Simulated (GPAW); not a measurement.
IrO2 (P4_2/mnm), O K edge of atom 3, with 1 Ir at 1.96 Å and 2 Ir at 2.00 Å (distorted trigonal planar, site symmetry m2m). Method: GPAW, PBE, excited-electron core hole (neutral cell), 12-atom cell with 5.5 Å between holes, 7×7×7 k points, dipole transitions, Gaussian full width 0.9 eV up to 4 eV, rising linearly to 3.5 eV at 25 eV, without spin-orbit coupling.

```xyz
6
Lattice="4.5051 0.0000 0.0000 0.0000 4.5051 0.0000 0.0000 0.0000 3.1586" Properties=species:S:1:pos:R:3 pbc="T T T"
Ir    2.2525    2.2525    1.5793
Ir    0.0000    0.0000    0.0000
O     3.6388    0.8663    1.5793
O     3.1189    3.1189    0.0000
O     0.8663    3.6388    1.5793
O     1.3862    1.3862    0.0000
```

Energy from the lowest empty level; a common scale on which the isotropic spectrum has a mean of 1 over the first 20 eV.

```tsv
E (eV)	curve 1	curve 2
-2.0	0.00	0.00
-1.4	0.00	0.00
-0.8	0.01	0.00
-0.2	0.16	0.04
0.4	0.36	0.23
1.0	0.54	1.38
1.6	1.05	2.90
2.2	1.62	3.46
2.8	2.04	4.44
3.4	1.93	2.21
4.0	1.02	0.65
4.6	0.42	0.27
5.2	0.26	0.14
5.8	0.22	0.24
6.4	0.34	0.42
7.0	0.60	0.69
7.6	0.99	1.17
8.2	1.39	1.86
8.8	1.56	2.33
9.4	1.45	2.31
10.0	1.27	2.07
10.6	1.16	1.74
11.2	1.13	1.33
11.8	1.24	0.95
12.4	1.45	0.68
13.0	1.57	0.51
13.6	1.47	0.43
14.2	1.23	0.40
14.8	0.97	0.39
15.4	0.75	0.41
16.0	0.58	0.45
16.6	0.47	0.51
17.2	0.38	0.58
17.8	0.33	0.61
18.4	0.33	0.60
19.0	0.38	0.55
19.6	0.47	0.49
20.2	0.59	0.44
20.8	0.71	0.41
21.4	0.79	0.41
22.0	0.82	0.42
22.6	0.80	0.45
23.2	0.75	0.50
23.8	0.70	0.56
24.4	0.68	0.63
25.0	0.68	0.69
25.6	0.70	0.73
26.2	0.71	0.76
26.8	0.69	0.79
27.4	0.66	0.83
28.0	0.63	0.88
28.6	0.61	0.94
29.2	0.61	1.00
29.8	0.62	1.07
30.4	0.65	1.14
31.0	0.68	1.22
31.6	0.73	1.29
```

Q: The curves are for the electric vector along different Cartesian axes of the cell as given, averaged over the symmetry-equivalent atoms. Which is which?

Curve 1: along x (⊥ c) (the other in-plane axis gives the same curve within 3 %), main maxima 3.0 eV (2.09), 8.8 eV (1.56) and 13.0 eV (1.57). Curve 2: along z (c), main maxima 2.7 eV (4.45), 9.1 eV (2.37) and 17.9 eV (0.61). A K edge sees empty p states; the first features are O p mixed into the empty d states of the Ir neighbours, and the broad ones above probably into the cations' higher empty bands. Each direction probes the empty orbitals that point along it. The unit cell's mesh shows no gap over 0.35 eV. That is right for a metallic compound; for a small-gap or correlated insulator it would be the fault of the functional or of the assumed magnetic order, and the hole would be screened too well. The holes are only 5.5 Å apart, so the shape is probably not converged with cell size; no larger cell was run here.

What the underlying runs cost (GPAW, PBE, IrO2, cutoff 500 eV), all on 4 MPI ranks of Arm Neoverse V1, shared host:

| run | atoms | k-mesh | spectrum's k-mesh | empty bands | core hole | wall time |
| --- | --- | --- | --- | --- | --- | --- |
| SCF | 6 | 6×6×8 | – | – | – | 22 s |
| core-level spectrum | 12 | 5×5×5 | 7×7×7 | 99 | XCH | 6 min |

[Banner, clock and machine lines of the logs are left out without a mark of their own.]

[Logs are printed without paths, hosts, clocks, repeated set-up lines and the standing remarks that a program may print on its own settings, such as how far it seeks lower states.]

[Hosts, paths, dates, database ids (printed as entryN), source tags and the programs' standing remarks are cut or masked in the printed files.]

[Lists of maxima count a maximum above −3 eV only where it reaches 4 % of the highest in the window and stands out from its surroundings by 2 % of it (1.5 % where it reaches 55 %); shoulders and weaker maxima are passed over, and of the rest the first, up to two pre-edge ones and the few strongest are named.]
